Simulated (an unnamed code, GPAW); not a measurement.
# Cost against accuracy in the optics of TiO2 (model structure), part 2 of 2

How far do the settings move the optical read-outs of TiO2 (model structure)? The structure is a model built here, which may or may not match a known phase. The cell is first relaxed with the unnamed code.

GPAW 26.7.0; DFT, revPBE, plane-wave PAW (GPAW data sets), scalar-relativistic, RPA, optical limit.

So far. Step 6 (Broadening, 0.02 eV): The static polarisability stays at 1.97 Å. Step 7 (Tetrahedron sum): The static polarisability goes from 1.97 to 1.94 Å and the strongest peak goes from 7.00 to 6.92 eV.

**8. Another setting tried**

In this try the input is made faulty on purpose, to show what that does.

The input, df.py:

```python
from gpaw.response.df import DielectricFunction

df = DielectricFunction('full.gpw', frequencies={'type': 'nonlinear', 'domega0': 0.03, 'omega2': 8},
                        ecut=1,
                        eta=0.15,
                        nbands=42,
                        truncation='2D',
                        txt='df.txt')
for direction in ['x']:
    df.get_polarizability(xc='RPA', direction=direction, filename=f'df_{direction}.csv')
```

Run with:

```bash
> OMP_NUM_THREADS=1 python df.py
```

Numbers of over 12 decimals in the logs are rounded to 6 here.

Log:

```text
Using integrator: PointIntegrator
NonLinearFrequencyDescriptor(from 0.000 to 85.358 eV, 526 points)
Nonperiodic BCs:  [False False  True]
Using integrator: PointIntegrator
NonLinearFrequencyDescriptor(from 0.000 to 85.358 eV, 526 points)
Nonperiodic BCs:  [False False  True]

Calculating chi0 body with:
    Ground state adapter containing:
    Number of spins: 1
    Number of kpoints: 576
    Number of irreducible kpoints: 157
    Number of completely occupied states: 12
    Number of partially occupied states: 12

    Linear response parametrization:
    q_c: [0.0, 0.0, 0.0]
    Number of frequency points: 526
    Planewave cutoff: 1.0
    Number of bands: 42
    Number of planewaves: 3
    Broadening (eta): 0.15

Integrating chi0 body.

Symmetries of q_c:
    Direct symmetries (Uq -> q): 2
    Indirect symmetries (TUq -> q): 2
In total 4 allowed symmetries.

157 groups of equivalent kpoints. 72.743056% reduction.

Integral kind: spectral function

Calculating chi0 optical extensions with:
    Ground state adapter containing:
    Number of spins: 1
    Number of kpoints: 576
    Number of irreducible kpoints: 157
    Number of completely occupied states: 12
    Number of partially occupied states: 12

    Linear response parametrization:
    Number of frequency points: 526
    Planewave cutoff: 1.0
    Number of bands: 42
    Number of planewaves: 3
    Broadening (eta): 0.15
Integrating chi0 head and wings.

Symmetries of q_c:
    Direct symmetries (Uq -> q): 2
    Indirect symmetries (TUq -> q): 2
In total 4 allowed symmetries.

157 groups of equivalent kpoints. 72.743056% reduction.

Integral kind: spectral function wings
```

The run finished. A setting was moved off its sound value on purpose, so it serves as a test and not as the result.

The fault put into the input: a local-field cutoff so low that hardly any G vector is left.

The base run's input doesn't have this fault.

The static polarisability goes from 1.97 to 2.01 Å and the strongest peak hardly moves (6.995 to 6.986 eV).

The runs together. Absorbance of the free sheet against photon energy; read off at these points:

```
photon energy (eV)  sound run (%)  this run (%)
              0.00              0             0
              0.50        0.00381       0.00395
              1.00         0.0168        0.0174
              1.50         0.0451        0.0471
              2.00          0.110         0.115
              2.50          0.322         0.345
              3.00           2.11          2.32
              3.50           3.96          4.27
              4.00           4.75          4.94
              4.38           8.40          8.31
              4.50           7.96          7.72
              5.00           6.92          6.66
              5.50           7.48          7.19
              6.00           10.9          11.1
              6.50           11.7          11.7
              7.00           13.7          14.1
              7.50           9.27          9.54
              7.79           10.3          10.5
              8.00           7.78          7.64
              8.50           5.21          5.23
              9.00           3.99          4.08
              9.50           5.04          5.12
             10.00           2.69          2.67
             10.50           1.49          1.48
             11.00           1.16          1.15
             11.50           1.18          1.17
             12.00           1.71          1.70
             12.50           1.79          1.80
             13.00           1.77          1.79
             13.50           1.94          2.00
             14.00           2.24          2.34
             14.50           2.80          2.96
             15.00           3.53          3.80
             15.50           3.59          3.93
             16.00           3.48          3.91
             16.50           3.81          4.40
             17.00           3.98          4.58
             17.50           4.49          5.21
             18.00           4.63          5.30
             18.39           4.82          5.53
             18.50           4.79          5.45
             19.00           4.71          5.38
             19.50           4.40          5.20
```

**9. Local-field cutoff, 15 eV**

The size of the dielectric matrix is changed.

The input, df.py:

```python
from gpaw.response.df import DielectricFunction

df = DielectricFunction('full.gpw', frequencies={'type': 'nonlinear', 'domega0': 0.03, 'omega2': 8},
                        ecut=15,
                        eta=0.15,
                        nbands=42,
                        truncation='2D',
                        txt='df.txt')
for direction in ['z']:
    df.get_polarizability(xc='RPA', direction=direction, filename=f'df_{direction}.csv')
```

Run with:

```bash
> OMP_NUM_THREADS=1 python df.py
```

Log:

```text
Using integrator: PointIntegrator
NonLinearFrequencyDescriptor(from 0.000 to 85.358 eV, 526 points)
Nonperiodic BCs:  [False False  True]
Using integrator: PointIntegrator
NonLinearFrequencyDescriptor(from 0.000 to 85.358 eV, 526 points)
Nonperiodic BCs:  [False False  True]

Calculating chi0 body with:
    Ground state adapter containing:
    Number of spins: 1
    Number of kpoints: 576
    Number of irreducible kpoints: 157
    Number of completely occupied states: 12
    Number of partially occupied states: 12

    Linear response parametrization:
    q_c: [0.0, 0.0, 0.0]
[...]
Calculating chi0 optical extensions with:
    Ground state adapter containing:
    Number of spins: 1
    Number of kpoints: 576
    Number of irreducible kpoints: 157
    Number of completely occupied states: 12
    Number of partially occupied states: 12

    Linear response parametrization:
    Number of frequency points: 526
    Planewave cutoff: 15.0
    Number of bands: 42
    Number of planewaves: 11
    Broadening (eta): 0.15
Integrating chi0 head and wings.

Symmetries of q_c:
    Direct symmetries (Uq -> q): 2
    Indirect symmetries (TUq -> q): 2
In total 4 allowed symmetries.

157 groups of equivalent kpoints. 72.743056% reduction.

Integral kind: spectral function wings
```

The local-field cutoff is low, so local fields may not be converged.

The Im polarisability per area has structure finer than the step of the table below, so its rows give means over 0.5 eV, whole bins alone (the curve runs from 0 to 19.7 eV). Peaks (eV: height): base run 11.94: 0.327, 15.15: 0.206, 19.33: 0.157; local-field cutoff, 15 eV 11.56: 0.345, 15.15: 0.178.

The runs together. Table of Im polarisability per area by photon energy; means over each step:

```
photon energy (eV)  base run (Å)  local-field cutoff, 15 eV (Å)
               0.5        1.1e-4                         1.2e-4
               1.0        2.2e-4                         2.4e-4
               1.5        3.4e-4                         3.7e-4
               2.0        4.7e-4                         5.3e-4
               2.5        6.5e-4                         7.4e-4
               3.0       0.00102                        0.00128
               3.5       0.00177                        0.00281
               4.0       0.00263                        0.00383
               4.5       0.00443                        0.00743
               5.0       0.00605                        0.00931
               5.5       0.00863                         0.0123
               6.0       0.00917                         0.0110
               6.5        0.0122                         0.0149
               7.0        0.0123                         0.0141
               7.5        0.0180                         0.0187
               8.0        0.0521                         0.0472
               8.5        0.0436                         0.0434
               9.0        0.0505                         0.0613
               9.5        0.0475                         0.0554
              10.0        0.0395                         0.0484
              10.5        0.0486                         0.0617
              11.0        0.0888                          0.128
              11.5         0.219                          0.294
              12.0         0.285                          0.231
              12.5         0.187                          0.156
              13.0         0.162                          0.139
              13.5         0.156                          0.141
              14.0         0.180                          0.162
              14.5         0.182                          0.162
              15.0         0.200                          0.174
              15.5         0.164                          0.142
              16.0         0.143                          0.126
              16.5         0.133                          0.123
              17.0         0.129                          0.133
              17.5         0.134                          0.137
              18.0         0.127                          0.128
              18.5         0.129                          0.130
              19.0         0.145                          0.138
```

**10. Fewer bands**

Transitions reach only as high as the empty bands summed, and the bands left out also lower the static response.

The input, df.py:

```python
from gpaw.response.df import DielectricFunction

df = DielectricFunction('full.gpw', frequencies={'type': 'nonlinear', 'domega0': 0.03, 'omega2': 8},
                        ecut=50,
                        eta=0.15,
                        nbands=22,
                        truncation='2D',
                        txt='df.txt')
for direction in ['x']:
    df.get_polarizability(xc='RPA', direction=direction, filename=f'df_{direction}.csv')
```

Run with:

```bash
> OMP_NUM_THREADS=1 python df.py
```

Log:

```text
Using integrator: PointIntegrator
NonLinearFrequencyDescriptor(from 0.000 to 71.584 eV, 508 points)
Nonperiodic BCs:  [False False  True]
Using integrator: PointIntegrator
NonLinearFrequencyDescriptor(from 0.000 to 71.584 eV, 508 points)
Nonperiodic BCs:  [False False  True]

Calculating chi0 body with:
    Ground state adapter containing:
    Number of spins: 1
    Number of kpoints: 576
    Number of irreducible kpoints: 157
    Number of completely occupied states: 12
    Number of partially occupied states: 12

    Linear response parametrization:
    q_c: [0.0, 0.0, 0.0]
[...]
Calculating chi0 optical extensions with:
    Ground state adapter containing:
    Number of spins: 1
    Number of kpoints: 576
    Number of irreducible kpoints: 157
    Number of completely occupied states: 12
    Number of partially occupied states: 12

    Linear response parametrization:
    Number of frequency points: 508
    Planewave cutoff: 50.0
    Number of bands: 22
    Number of planewaves: 123
    Broadening (eta): 0.15
Integrating chi0 head and wings.

Symmetries of q_c:
    Direct symmetries (Uq -> q): 2
    Indirect symmetries (TUq -> q): 2
In total 4 allowed symmetries.

157 groups of equivalent kpoints. 72.743056% reduction.

Integral kind: spectral function wings
```

Numbers from this step:

```
static polarisability along x : 1.854 Å
```

The runs together. Absorbance of the free sheet against photon energy; read off at these points:

```csv
photon energy (eV),base run (%),fewer bands (%)
0.00,0,0
0.50,0.00381,0.00384
1.00,0.0168,0.0169
1.50,0.0451,0.0454
2.00,0.110,0.111
2.50,0.322,0.325
3.00,2.11,2.13
3.50,3.96,4.02
4.00,4.75,4.81
4.38,8.40,8.48
4.50,7.96,8.05
5.00,6.92,6.98
5.50,7.48,7.51
6.00,10.9,10.9
6.50,11.7,-
7.00,13.7,-
7.50,9.27,-
7.79,10.3,-
8.00,7.78,-
8.50,5.21,-
9.00,3.99,-
9.50,5.04,-
10.00,2.69,-
10.50,1.49,-
11.00,1.16,-
11.50,1.18,-
12.00,1.71,-
12.50,1.79,-
13.00,1.77,-
13.50,1.94,-
14.00,2.24,-
14.50,2.80,-
15.00,3.53,-
15.50,3.59,-
16.00,3.48,-
16.50,3.81,-
17.00,3.98,-
17.50,4.49,-
18.00,4.63,-
18.39,4.82,-
18.50,4.79,-
19.00,4.71,-
19.50,4.40,-
```

The static polarisability goes from 1.97 to 1.85 Å.

**11. Result**

Missteps, static runs and runs along another axis are left out of this table.

The series side by side:

```csv
no.,run,static polarisability along x (Å)
1,"dielectric function, RPA",1.971
2,"broadening, 0.02 eV (k not converged)",1.973
3,tetrahedron sum,1.943
4,fewer bands,1.854
```

**12. What came out**

```
static polarisability along x : 1.97 Å
strongest absorbance peak     : 7.00 eV
peak absorbance               : 13.7 %
```

In words: The static polarisability, missteps apart, moves most in “fewer bands” (-6 %) and “tetrahedron sum” (-1 %). It changes by under 1 % in “broadening, 0.02 eV”. In the base run the highest peak of the absorbance is 13.7 % of normally incident light, at 7.00 eV (E ∥ x, up to 20 eV). Across the runs of step 11 the static polarisability along x runs from 1.85 Å (fewer bands) to 1.97 Å (broadening, 0.02 eV (k not converged)). Excitons and phonon-assisted transitions are missing; revPBE gaps are as a rule too small, which pulls the onset down and the polarisability up. The sum runs over mesh points, so small or evenly spaced maxima can still be ripples of the mesh. The curves end at 20 eV, about where the summed bands run out. GPAW gives the polarisability directly, with the Coulomb interaction cut off across the sheet. In this version of GPAW the matrix elements of the optical limit are incomplete, which can lower ε − 1 by up to a tenth where first-row anions or d states rule, and shift it by more in d metals. Besides steps told in other documents, this task had 2 runs with a known fault of program or setting; those not told in a step above aren't shown.

[Machine, clock and banner lines and Python warnings are left out of the logs.]

[Logs are printed without paths, hosts, clocks, repeated set-up lines and the standing remarks that a program may print on its own settings, such as how far it seeks lower states.]

[Hosts, paths, dates, database ids (printed as entryN), source tags and the programs' standing remarks are cut or masked in the printed files.]
